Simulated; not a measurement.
## Ca_Zn (−1) in a 54-atom cell of ZnS (F-43m)

How does the lattice of ZnS (F-43m) respond to Ca_Zn at charge −1, and which states lie at the filling edge? The model is a cell of 54 host atoms with 1 Zn taken out and 1 Ca put in.

Method: plane-wave PAW DFT, r2SCAN; relaxation and single points of a defect supercell at fixed charge in a uniform background.

## (1) Set-up

The cell holds 54 atoms: 26 Zn, 27 S and 1 Ca. Its edges and angles: a = 11.435 Å, b = 11.435 Å, c = 11.435 Å, α = 60.0°, β = 60.0°, γ = 60.0°. It derives from ZnS (space group F-43m). Nearest the centre at fractional (0.667, 0.333, 0.667): Ca47 at 0.00 Å, S22 at 2.33 Å, S40 at 2.33 Å, S24 at 2.33 Å, S28 at 2.33 Å, Zn43 at 3.81 Å, Zn35 at 3.81 Å, Zn11 at 3.81 Å. The cell carries charge −1.

Known beforehand: the electronic dielectric constant, 6.09, and the static one, 9.21, computed on the host (DFPT, PBEsol, on the r2SCAN cell), and a cell off the functional's own equilibrium shifts the ionic part.

The cell's shortest repeat is 11.4 Å.

The total moment is held at 1 μB.

## (2) Geometry, r2SCAN

Random displacements of about 0.05 Å break the site symmetry at the start, so that the relaxation can reach a distorted minimum if there is one. Forces are taken at one point at (¼, ¼, ¼). The cell holds 1 electron more than the neutral one, with a uniform background that keeps it neutral on the whole. The electron count is odd, so at least one spin is unpaired; this run locks the moment at 1 μB.

File qm1_M1.relax/input.yaml:

```yaml
crystal:
  lattice:
    - [0.0, 8.08548368, 8.08548368]
    - [8.08548368, 0.0, 8.08548368]
    - [8.08548368, 8.08548368, 0.0]
  atoms:
    - { symbol: Zn, position: [0.0, 0.0, 0.0] }
    - { symbol: S, position: [0.25, 0.25, 0.25] }
    - { symbol: Zn, position: [0.0, 0.0, 0.33333333] }
    - { symbol: S, position: [0.25, 0.25, 0.58333333] }
    - { symbol: Zn, position: [0.0, 0.0, 0.66666667] }
    - { symbol: S, position: [0.25, 0.25, 0.91666667] }
    - { symbol: Zn, position: [0.0, 0.33333333, 0.0] }
    - { symbol: S, position: [0.25, 0.58333333, 0.25] }
    - { symbol: Zn, position: [0.0, 0.33333333, 0.33333333] }
    - { symbol: S, position: [0.25, 0.58333333, 0.58333333] }
    - { symbol: Zn, position: [0.0, 0.33333333, 0.66666667] }
    - { symbol: S, position: [0.25, 0.58333333, 0.91666667] }
    - { symbol: Zn, position: [0.0, 0.66666667, 0.0] }
    - { symbol: S, position: [0.25, 0.91666667, 0.25] }
    - { symbol: Zn, position: [0.0, 0.66666667, 0.33333333] }
    - { symbol: S, position: [0.25, 0.91666667, 0.58333333] }
    - { symbol: Zn, position: [0.0, 0.66666667, 0.66666667] }
    - { symbol: S, position: [0.25, 0.91666667, 0.91666667] }
    - { symbol: Zn, position: [0.33333333, 0.0, 0.0] }
    - { symbol: S, position: [0.58333333, 0.25, 0.25] }
    - { symbol: Zn, position: [0.33333333, 0.0, 0.33333333] }
    - { symbol: S, position: [0.58333333, 0.25, 0.58333333] }
    - { symbol: Zn, position: [0.33333333, 0.0, 0.66666667] }
    - { symbol: S, position: [0.58333333, 0.25, 0.91666667] }
    - { symbol: Zn, position: [0.33333333, 0.33333333, 0.0] }
    - { symbol: S, position: [0.58333333, 0.58333333, 0.25] }
    - { symbol: Zn, position: [0.33333333, 0.33333333, 0.33333333] }
    - { symbol: S, position: [0.58333333, 0.58333333, 0.58333333] }
    - { symbol: Zn, position: [0.33333333, 0.33333333, 0.66666667] }
    - { symbol: S, position: [0.58333333, 0.58333333, 0.91666667] }
    - { symbol: Zn, position: [0.33333333, 0.66666667, 0.0] }
    - { symbol: S, position: [0.58333333, 0.91666667, 0.25] }
    - { symbol: Zn, position: [0.33333333, 0.66666667, 0.33333333] }
    - { symbol: S, position: [0.58333333, 0.91666667, 0.58333333] }
    - { symbol: Zn, position: [0.33333333, 0.66666667, 0.66666667] }
    - { symbol: S, position: [0.58333333, 0.91666667, 0.91666667] }
    - { symbol: Zn, position: [0.66666667, 0.0, 0.0] }
    - { symbol: S, position: [0.91666667, 0.25, 0.25] }
    - { symbol: Zn, position: [0.66666667, 0.0, 0.33333333] }
    - { symbol: S, position: [0.91666667, 0.25, 0.58333333] }
    - { symbol: Zn, position: [0.66666667, 0.0, 0.66666667] }
    - { symbol: S, position: [0.91666667, 0.25, 0.91666667] }
    - { symbol: Zn, position: [0.66666667, 0.33333333, 0.0] }
    - { symbol: S, position: [0.91666667, 0.58333333, 0.25] }
    - { symbol: Zn, position: [0.66666667, 0.33333333, 0.33333333] }
    - { symbol: S, position: [0.91666667, 0.58333333, 0.58333333] }
    - { symbol: Ca, position: [0.66666667, 0.33333333, 0.66666667] }
    - { symbol: S, position: [0.91666667, 0.58333333, 0.91666667] }
    - { symbol: Zn, position: [0.66666667, 0.66666667, 0.0] }
    - { symbol: S, position: [0.91666667, 0.91666667, 0.25] }
    - { symbol: Zn, position: [0.66666667, 0.66666667, 0.33333333] }
    - { symbol: S, position: [0.91666667, 0.91666667, 0.58333333] }
    - { symbol: Zn, position: [0.66666667, 0.66666667, 0.66666667] }
    - { symbol: S, position: [0.91666667, 0.91666667, 0.91666667] }
  host:
    repeats: [3, 3, 3]
    atoms:
      - { symbol: Zn, position: [0.0, 0.0, 0.0] }
      - { symbol: S, position: [0.75, 0.75, 0.75] }
total_charge: -1
basis:
  ecutwfc: 500
  xc_grid: 2
hamiltonian:
  xc: r2scan
  pseudopotentials: { kind: paw, paw: { folder: soft_1 } }
kpoints:
  mp_grid: { grid: [1, 1, 1], shift: [0.25, 0.25, 0.25] }
magnetization:
  spin_polarized: true
  initial_magnetization: 1
  spin_locking: { lock_magnetization: hard }
scf:
  occupations: { method: fixed }
  max_iter: 80
output:
  forces: true
  charged_corrections:
    epsilon: 6.09
    static_epsilon: 9.21
    defect_position: [0.666667, 0.333333, 0.666667]
relax:
  f_tol: 0.02
  max_steps: 80
  random_displacement: { amplitude: 0.05, seed: 2305 }
checkpoint:
  write: "../qm1_M1.relax.run"
  compress: false
  write_wavefunctions: true
  write_every: 100000
```

Started as:

```sh
dft run input.yaml --threads 4 --pin off --max-ram 15073MiB --backend cpu --events-out ev --progress --plain --runs-dir out
```

Numbers of over 12 decimals in the logs are rounded to 6 here.

The log of the run:

```text
[... repeated set-up lines and file paths are left out, and long positions are rounded to six places ...]
Warning: This run holds its total moment fixed (magnetization.spin_locking.lock_magnetization: hard) and mixes its density by anderson or broyden (scf.mixing.algorithm, typed or taken by auto). [...]
Engine: dft, aarch64-unknown-linux-gnu
Pseudopotentials: kind: paw
Pseudopotential: Zn, paw, valence charge 12, recommended cutoff 500 eV (meta_gga), soft_1/Zn.paw
Pseudopotential: S, paw, valence charge 6, recommended cutoff 500 eV (meta_gga), soft_1/S.paw
Pseudopotential: Ca, paw, valence charge 10, recommended cutoff 500 eV (meta_gga), soft_1/Ca.paw
Functional definition: r2SCAN
  parameter k0 = 0.174
  parameter k1 = 0.065
  parameter a1 = 4.9479
  exchange = r2scan_x(k0 = k0, k1 = k1, a1 = a1)
  correlation = r2scan_c
Crystal: 54 atoms, lattice volume = 1057.178 Å³
Basis set: ecut = 500 eV, 26813 PW (Γ), exchange–correlation on 180×180×180 points (8 copies of the dense FFT grid, shifted against one another)
Bands: 297, of which v1, the nominal top of the filled ones, is band 243 counted from 1 (242 counted from 0)
Symmetry: 1 space group operations
k-points: 1
Non-local potential: Zn, projectors of the file, l = 0: 2, l = 1: 2, l = 2: 3, l = 3: 1
Non-local potential: S, projectors of the file, l = 0: 2, l = 1: 2, l = 2: 1
Non-local potential: Ca, projectors of the file, l = 0: 3, l = 1: 2, l = 2: 2
PAW form: soft (Blöchl's): semilocal exchange-correlation on the pseudo side does not see the compensation charge
PAW frozen core: Zn, regenerated for the run's functional (the file was generated under x = pbe(κ = 0.804, μ = 0.219515), c = pbe(β = 0.066725))
PAW frozen core: S, regenerated for the run's functional (the file was generated under x = pbe(κ = 0.804, μ = 0.219515), c = pbe(β = 0.066725))
PAW frozen core: Ca, regenerated for the run's functional (the file was generated under x = pbe(κ = 0.804, μ = 0.219515), c = pbe(β = 0.066725))
PAW one-centre angular grid: Zn, 590 points (default); XC on 160 Gauss nodes
PAW one-centre angular grid: S, 302 points (default); XC on 160 Gauss nodes
PAW one-centre angular grid: Ca, 302 points (default); XC on 160 Gauss nodes
Initial density: superposition of atomic densities (chi_scale 0.1, normalization cell, long waves kept (reshape's long-wave potential 0.11 eV rms))
Starting moments: Σ|m| = 1 μB on 54 of 54 sites
Initial wavefunctions: pseudopotential atomic-orbital guess
Functional: x = r2scan, c = r2scan; τ floored in thin density (d = 2e-4 eV/Å³)
SCF iter   1: F=—  HF=-112793.130716 eV  |F-HF|=—  |Δ(HF+E_count)|=         —  Δρ=2.71e-2 (↑2.71e-2 ↓2.51e-2)  dr2=4.69e1  dr2_τ=2.98e-1  dr2_m=1.97e-1  M=1.000 μB ∫|m|=1.039 μB  β_m=1.20  ethr=3.10e-3  ⟨swp⟩=7.0  Hψ=2308  notcnv=0  defer=104
preconditioner: auto → Resta (q_TF=auto, 2.396 Å⁻¹)  ε∞=5.7  [insulator: Δε(μ)=0.031 eV  Ē_g=11.481 eV  n_scr=258 (ndim 8)  ℏωp=24.9 eV  f_vac=0.000  ε∞_Penn≈5.7]
spin=Collinear: Resta preconditioning applied to the charge; magnetization (m = ρ↑ − ρ↓) channel mixes plain (no charge-response kernel on spin).
SCF iter   2: F=—  HF=-112787.731447 eV  |F-HF|=—  |Δ(HF+E_count)|=    5.40e0  Δρ=1.61e-2 (↑1.53e-2 ↓1.61e-2)  dr2=1.63e1  dr2_τ=4.16e-2  dr2_m=2.85e-2  M=1.000 μB ∫|m|=1.094 μB  β_m=1.20  ethr=3.10e-3  ⟨swp⟩=5.5  Hψ=1496  notcnv=0  defer=102  κ⁻¹=1.0e0(r=1)
SCF iter   3: F=—  HF=-112786.862709 eV  |F-HF|=—  |Δ(HF+E_count)|=   8.69e-1  Δρ=7.02e-3 (↑7.02e-3 ↓7.00e-3)  dr2=1.64e0  dr2_τ=1.15e-2  dr2_m=5.01e-2  M=1.000 μB ∫|m|=1.115 μB  β_m=1.20  ethr=3.10e-3  ⟨swp⟩=5.0  Hψ=1734  notcnv=0  defer=103  κ⁻¹=5.4e-2(r=2)
SCF iter   4: F=—  HF=-112787.011978 eV  |F-HF|=—  |Δ(HF+E_count)|=   1.49e-1  Δρ=4.79e-3 (↑4.69e-3 ↓4.79e-3)  dr2=8.05e-1  dr2_τ=2.28e-3  dr2_m=4.58e-3  M=1.000 μB ∫|m|=1.105 μB  β_m=1.20  ethr=3.39e-4  ⟨swp⟩=3.5  Hψ=1073  notcnv=0  defer=105  κ⁻¹=1.0e-2(r=3)
SCF iter   5: F=—  HF=-112787.050690 eV  |F-HF|=—  |Δ(HF+E_count)|=   3.87e-2  Δρ=1.91e-3 (↑1.91e-3 ↓1.81e-3)  dr2=1.27e-1  dr2_τ=7.05e-4  dr2_m=3.26e-3  M=1.000 μB ∫|m|=1.088 μB  β_m=1.20  ethr=1.66e-4  ⟨swp⟩=2.5  Hψ=1065  notcnv=0  defer=105  κ⁻¹=4.2e-3(r=4)
SCF iter   6: F=—  HF=-112787.080520 eV  |F-HF|=—  |Δ(HF+E_count)|=   2.98e-2  Δρ=9.52e-4 (↑9.52e-4 ↓8.55e-4)  dr2=2.77e-2  dr2_τ=1.59e-4  dr2_m=2.46e-4  M=1.000 μB ∫|m|=1.082 μB  β_m=1.20  ethr=2.61e-5  ⟨swp⟩=4.5  Hψ=989  notcnv=0  defer=105  κ⁻¹=6.1e-4(r=5)
SCF iter   7: F=—  HF=-112787.083571 eV  |F-HF|=—  |Δ(HF+E_count)|=   3.05e-3  Δρ=6.27e-4 (↑5.93e-4 ↓6.27e-4)  dr2=1.12e-2  dr2_τ=5.67e-5  dr2_m=1.09e-4  M=1.000 μB ∫|m|=1.076 μB  β_m=1.20  ethr=5.72e-6  ⟨swp⟩=2.0  Hψ=982  notcnv=0  defer=105  κ⁻¹=1.7e-4(r=6)
SCF iter   8: F=—  HF=-112787.086206 eV  |F-HF|=—  |Δ(HF+E_count)|=   2.64e-3  Δρ=1.93e-4 (↑1.93e-4 ↓1.91e-4)  dr2=1.07e-3  dr2_τ=1.08e-5  dr2_m=2.46e-5  M=1.000 μB ∫|m|=1.078 μB  β_m=1.20  ethr=2.30e-6  ⟨swp⟩=2.0  Hψ=983  notcnv=0  defer=105  κ⁻¹=2.5e-5(r=7)
SCF iter   9: F=—  HF=-112787.087198 eV  |F-HF|=—  |Δ(HF+E_count)|=   9.92e-4  Δρ=1.17e-4 (↑1.14e-4 ↓1.17e-4)  dr2=4.01e-4  dr2_τ=3.05e-6  dr2_m=3.40e-6  M=1.000 μB ∫|m|=1.079 μB  β_m=1.20  ethr=2.21e-7  ⟨swp⟩=2.0  Hψ=623  notcnv=0  defer=105  κ⁻¹=4.9e-6(r=8)
SCF iter  10: F=—  HF=-112787.087382 eV  |F-HF|=—  |Δ(HF+E_count)|=   1.84e-4  Δρ=4.75e-5 (↑4.75e-5 ↓4.71e-5)  dr2=7.18e-5  dr2_τ=3.14e-7  dr2_m=1.51e-6  M=1.000 μB ∫|m|=1.077 μB  β_m=1.20  ethr=8.27e-8  ⟨swp⟩=2.0  Hψ=977  notcnv=0  defer=105  κ⁻¹=3.5e-6(r=8)
SCF iter  11: F=—  HF=-112787.087430 eV  |F-HF|=—  |Δ(HF+E_count)|=   4.79e-5  Δρ=2.56e-5 (↑2.46e-5 ↓2.56e-5)  dr2=2.12e-5  dr2_τ=1.58e-7  dr2_m=1.47e-7  M=1.000 μB ∫|m|=1.077 μB  β_m=1.20  ethr=1.48e-8  ⟨swp⟩=2.5  Hψ=960  notcnv=0  defer=105  κ⁻¹=9.9e-6(r=8)
SCF iter  12: F=—  HF=-112787.087428 eV  |F-HF|=—  |Δ(HF+E_count)|=   1.33e-6  Δρ=9.99e-6 (↑9.99e-6 ↓8.62e-6)  dr2=3.38e-6  dr2_τ=2.89e-8  dr2_m=7.70e-8  M=1.000 μB ∫|m|=1.077 μB  β_m=1.20  ethr=2.06e-9  ⟨swp⟩=4.0  Hψ=1729  notcnv=0  κ⁻¹=3.7e-6(r=8)
SCF iter  13: F=-112787.087427 eV  HF=-112787.087427 eV  |F-HF|=5.76e-7  |Δ(HF+E_count)|=   1.52e-6  Δρ=4.90e-6 (↑4.90e-6 ↓4.39e-6)  dr2=4.32e-7  dr2_τ=2.30e-9  dr2_m=1.26e-8  M=1.000 μB ∫|m|=1.077 μB  ethr=6.96e-10  ⟨swp⟩=3.0  Hψ=1570  notcnv=0
SCF 1 converged in 13 iterations: F = -112787.087427 eV  dr2 = 4.32e-7
  greatest PAW one-centre occupation: 0.995 electrons in one spin orbital (limit 2), on the Ca atom at site 46 (counted from 0), in its partial waves of l = 0
[...]
SCF iter   3: F=—  HF=-112789.364761 eV  |F-HF|=—  |Δ(HF+E_count)|=   2.92e-6  Δρ=7.82e-5 (↑7.69e-5 ↓7.82e-5)  dr2=1.36e-4  dr2_τ=9.84e-7  dr2_m=1.87e-8  M=1.000 μB ∫|m|=1.077 μB  β_m=1.20  ethr=6.39e-8  ⟨swp⟩=2.0  Hψ=502  notcnv=0  defer=102  κ⁻¹=2.5e-2(r=2)
SCF iter   4: F=—  HF=-112789.364786 eV  |F-HF|=—  |Δ(HF+E_count)|=   2.51e-5  Δρ=1.66e-5 (↑1.66e-5 ↓1.65e-5)  dr2=1.15e-5  dr2_τ=9.73e-8  dr2_m=2.80e-8  M=1.000 μB ∫|m|=1.077 μB  β_m=1.20  ethr=2.81e-8  ⟨swp⟩=2.0  Hψ=981  notcnv=0  defer=98  κ⁻¹=7.5e-4(r=3)
SCF iter   5: F=—  HF=-112789.365447 eV  |F-HF|=—  |Δ(HF+E_count)|=   6.62e-4  Δρ=1.14e-5 (↑1.12e-5 ↓1.14e-5)  dr2=5.85e-6  dr2_τ=3.62e-8  dr2_m=6.16e-9  M=1.000 μB ∫|m|=1.077 μB  β_m=1.20  ethr=2.37e-9  ⟨swp⟩=2.0  Hψ=922  notcnv=0  defer=98  κ⁻¹=6.5e-4(r=4)
SCF iter   6: F=—  HF=-112789.365449 eV  |F-HF|=—  |Δ(HF+E_count)|=   1.07e-6  Δρ=3.90e-6 (↑3.16e-6 ↓3.90e-6)  dr2=4.50e-7  dr2_τ=4.43e-9  dr2_m=9.19e-9  M=1.000 μB ∫|m|=1.077 μB  β_m=1.20  ethr=1.21e-9  ⟨swp⟩=2.0  Hψ=981  notcnv=0  defer=98  κ⁻¹=7.2e-5(r=5)
SCF iter   7: F=—  HF=-112789.365449 eV  |F-HF|=—  |Δ(HF+E_count)|=   2.02e-8  Δρ=2.76e-6 (↑2.76e-6 ↓2.59e-6)  dr2=2.19e-7  dr2_τ=1.61e-9  dr2_m=6.27e-10  M=1.000 μB ∫|m|=1.077 μB  β_m=1.20  ethr=9.29e-11  ⟨swp⟩=2.0  Hψ=975  notcnv=0  defer=98  κ⁻¹=3.6e-5(r=6)
SCF iter   8: F=-112789.365449 eV  HF=-112789.365449 eV  |F-HF|=1.19e-8  |Δ(HF+E_count)|=   6.50e-8  Δρ=7.27e-7 (↑7.27e-7 ↓7.26e-7)  dr2=1.93e-8  dr2_τ=1.69e-10  dr2_m=3.72e-10  M=1.000 μB ∫|m|=1.077 μB  ethr=2.06e-11  ⟨swp⟩=2.0  Hψ=2010  notcnv=0
SCF 5 converged in 8 iterations: F = -112789.365449 eV  dr2 = 1.93e-8
relax step   5: F+E_penalty+E_count = -112789.36544864 eV  Δ(F+E_penalty+E_count) = -6.699e-4 eV  max|allowed force component| = 7.156e-3 eV/Å  Δτ_max = 0.0086 Å  (8 SCF iters, accepted)
NSCF: frozen V_eff on 1 k-points
the band table was solved once a step of the walk had ended and its energy, with any forces and stress, was formed, with the checks that follow a solve (2680 applications of the Hamiltonian). They found nothing against the state; [...]
iter 1 solved again at ethr=3.99e-12 eV; its pass at ethr=3.10e-3 eV (dr2=1.93e-8 eV) is discarded
SCF iter   1: F=—  HF=-112789.365449 eV  |F-HF|=—  |Δ(HF+E_count)|=         —  Δρ=7.27e-7 (↑7.27e-7 ↓7.26e-7)  dr2=1.93e-8  dr2_τ=1.69e-10  dr2_m=3.71e-10  M=1.000 μB ∫|m|=1.077 μB  β_m=1.20  ethr=3.99e-12  ⟨swp⟩=2.0  Hψ=2137  notcnv=0
SCF iter   2: F=-112789.365449 eV  HF=-112789.365449 eV  |F-HF|=8.35e-9  |Δ(HF+E_count)|=   5.15e-9  Δρ=5.54e-7 (↑5.54e-7 ↓5.48e-7)  dr2=1.27e-8  dr2_τ=7.17e-11  dr2_m=1.44e-11  M=1.000 μB ∫|m|=1.077 μB  ethr=3.98e-12  ⟨swp⟩=2.0  Hψ=1087  notcnv=0
SCF 6 converged in 2 iterations: F = -112789.365449 eV  dr2 = 1.27e-8
NSCF: frozen V_eff on 1 k-points
the band table was solved once a step of the walk had ended and its energy, with any forces and stress, was formed, with the checks that follow a solve (1815 applications of the Hamiltonian). They found nothing against the state; [...]
SCF converged after 2 iterations
Stability not checked: this state was not tested for a lower state beside it, because the mixer in use, unlike msr1, does not test its closes by its own steps (another_mixer; see scf.mixing.algorithm and scf.lower_state_search)
Magnetization: 1.0000 μB (243.0000 up, 242.0000 down)
Absolute magnetization: 1.0909 μB (∫|ρ↑−ρ↓|, with the PAW one-centre terms)
Spin contamination: 0.0003 ħ² per cell (⟨S²⟩ above its minimum at these occupations)
Per-site moments (μB) at R_I (Å): [(0.00861821, 0.960697), (0.00932664, 0.950513), (0.00851766, 0.959898), [... 51 left out ...]
Free energy (F): -112789.365449 eV
Harris-Foulkes:  -112789.365449 eV  (|F-HF|=8.35e-9)
Internal energy: -112789.365449 eV  (E = F + TS)
E sigma→0 (E₀):  -112789.365449 eV
Fermi energy:    8.817847 (↑ 8.817847, ↓ 5.640176) eV
--- Per-component energies (eV) ---
  E_band       = -137.317429
  E_kinetic    = 6947.516644
  E_local      = -60067.480421  (includes V_loc(G=0)·N_el)
  E_nonlocal   = 22510.122610
  E_hartree    = 22958.000104
  E_xc         = -4231.968626
  E_vxc        = -3947.080844  (∫ρ·V_xc dr)
  E_paw        = -67357.986784  (= ΣΔE_a)
  E_vpaw       = -11690.077673  (= ΣTr[D̂ρ^β])
  E_aug_tail   = 0.001797  (compensation charges beyond the density's cutoff)
  E_vtau       = 193.680874  (kinetic-family band-sum trace: ∫τ·v_τ [+ j·A + Jᵃ·Aᵃ] dr)
  E_ewald      = -33539.638367
  E_core_change = -7.932405  (= ΣΔE_core)
  E_smearing   = -0.000000  (= −TS)
  E_closure    = 0.000000  (closes the sum)
  E_deformation_potential = -12.103726  (in the stress; not in F)
  Σ components = -112789.365449   (vs F -112789.365449, Δ=0.00e0)
--- Forces (eV/Å), atoms counted from 1 ---
  atom   1  Zn     0.00170033     0.00194763     0.00058967
  atom   2  S      0.00005700    -0.00098302     0.00142970
  [... 8 atoms left out ...]
  atom  11  Zn     0.00463320    -0.00034956    -0.00183347
  [... 10 atoms left out ...]
  atom  22  S      0.00604255     0.00259720     0.00373695
  [... 1 atom left out ...]
  atom  24  S      0.00298278     0.00233164    -0.00586934
  atom  25  Zn    -0.00125799    -0.00073620     0.00064376
  [... 2 atoms left out ...]
  atom  28  S      0.00350102    -0.00461590     0.00394774
  [... 6 atoms left out ...]
  atom  35  Zn    -0.00225432     0.00285703    -0.00716392
  [... 4 atoms left out ...]
  atom  40  S     -0.00492299     0.00403543     0.00577596
  [... 2 atoms left out ...]
  atom  43  Zn     0.00499583     0.00280307     0.00338686
  [... 3 atoms left out ...]
  atom  47  Ca    -0.00022414     0.00417207     0.00316665
  [... 5 atoms left out ...]
  atom  53  Zn     0.00033083     0.00341774    -0.00030225
  [... 1 atom left out ...]
  max |Σ_I F_I| component: 1.43e-3 eV/Å
--- Charged-cell corrections in eV (Makov–Payne, q = -1.000 e, ε = 9.210) ---
  F (periodic)     = -112789.365449  (uncorrected; the corrections below are reported, never added to it)
  E_corr1          = +0.221642  (monopole, q²α_M/2εL)
  F Makov-Payne    = -112789.143806  (F + E_corr1; no measured alignment; for a localised charge, not one spread in a band: unchecked)
  no potential alignment in this run, which stands beside a crystal: run the host's input off dft write-host-input, and read the two finished runs by dft place-levels (neither reads a slab, a wire or a sheet, whose cell leaves a vacuum)
--- Band table (eV) ---
  k-point 0 ↑: bands = ["-35.0106", "-15.2625", "-15.2557", "-15.2551", [... 289 left out ...] "12.8372", "12.9043", "12.9361", "12.9371"]
  k-point 0 ↓: bands = ["-35.0106", "-15.2618", "-15.2552", "-15.2546", [... 289 left out ...] "12.8687", "12.9354", "12.9684", "12.9694"]
--- Relaxed structure (5 steps of the walk, 5 accepted, 0 SCFs on fresh bases) ---
  F+E_penalty+E_count = -112789.36544864 eV   max|allowed force component| = 7.156e-3 eV/Å
  atoms:
    - { symbol: Zn, position: [-0.000245, -0.000558, -0.000354] }
    - { symbol: S, position: [0.250240, 0.249722, 0.250514] }
    [... 8 atoms left out ...]
    - { symbol: Zn, position: [0.004546, 0.333257, 0.666436] }
    [... 10 atoms left out ...]
    - { symbol: S, position: [0.575333, 0.241860, 0.575055] }
    [... 1 atom left out ...]
    - { symbol: S, position: [0.573301, 0.239755, 0.945841] }
    - { symbol: Zn, position: [0.327870, 0.333140, 0.003759] }
    [... 2 atoms left out ...]
    - { symbol: S, position: [0.573318, 0.612484, 0.573344] }
    [... 6 atoms left out ...]
    - { symbol: Zn, position: [0.327905, 0.670577, 0.666538] }
    [... 4 atoms left out ...]
    - { symbol: S, position: [0.944987, 0.240289, 0.573523] }
    [... 2 atoms left out ...]
    - { symbol: Zn, position: [0.666654, 0.332993, 0.004513] }
    [... 3 atoms left out ...]
    - { symbol: Ca, position: [0.667565, 0.335182, 0.668534] }
    [... 5 atoms left out ...]
    - { symbol: Zn, position: [0.666596, 0.671257, 0.666625] }
    [... 1 atom left out ...]
```

Elapsed: 6.3 min, on 4 threads of Arm Neoverse V1, shared host; peak memory 4.9 GiB; 25 min of CPU time.

Step by step:

| step | energy less that of the first step (eV) | largest force component (eV/Å) |
| --- | --- | --- |
| 1 | 0.0000 | 2.9301 |
| 2 | -1.8939 | 0.9274 |
| 3 | -2.2727 | 0.0713 |
| 4 | -2.2774 | 0.0201 |
| 5 | -2.2780 | 0.0072 |

The atoms that moved most (Å, from the sites as typed, ahead of the random displacement, the mean shift of all atoms taken out):

| atom | dx | dy | dz | length |
| --- | --- | --- | --- | --- |
| S28 | 0.157 | -0.161 | 0.157 | 0.274 |
| S24 | 0.155 | 0.156 | -0.162 | 0.273 |
| S40 | -0.156 | 0.151 | 0.152 | 0.265 |
| S22 | -0.131 | -0.130 | -0.129 | 0.225 |
| Zn37 | -0.012 | 0.033 | -0.044 | 0.057 |
| Zn35 | 0.032 | -0.044 | -0.010 | 0.055 |
| Zn25 | 0.031 | -0.013 | -0.044 | 0.055 |
| Zn53 | 0.039 | 0.000 | 0.038 | 0.054 |

The largest force component ends at 0.0072 eV/Å, within the tolerance of 0.02 eV/Å. The energy fell by 2.28 eV, counted from the randomly displaced start.

Neighbours of Ca47 at the end:

| atom | distance (Å) |
| --- | --- |
| S28 | 2.589 |
| S24 | 2.589 |
| S40 | 2.591 |
| S22 | 2.605 |
| Zn43 | 3.824 |
| Zn53 | 3.827 |
| Zn11 | 3.830 |
| Zn25 | 3.859 |
| Zn35 | 3.860 |
| Zn51 | 3.863 |
| Zn5 | 3.866 |
| Zn37 | 3.867 |
| Zn9 | 3.868 |
| Zn29 | 3.883 |
| Zn41 | 3.888 |
| Zn45 | 3.891 |

(Continued in part 2 of 2.)

[Logs are printed without paths, hosts, clocks, repeated set-up lines and the standing remarks that a program may print on its own settings, such as how far it seeks lower states.]

[Hosts, paths, dates, database ids (printed as entryN), source tags and the programs' standing remarks are cut or masked in the printed files.]

[A defect's name tells the site on which it was built; relaxed atoms can leave that site.]

[For some hosts the program warned that the k-mesh of the response run may be too coarse for force constants and the static dielectric constant; such warnings are not shown here.]
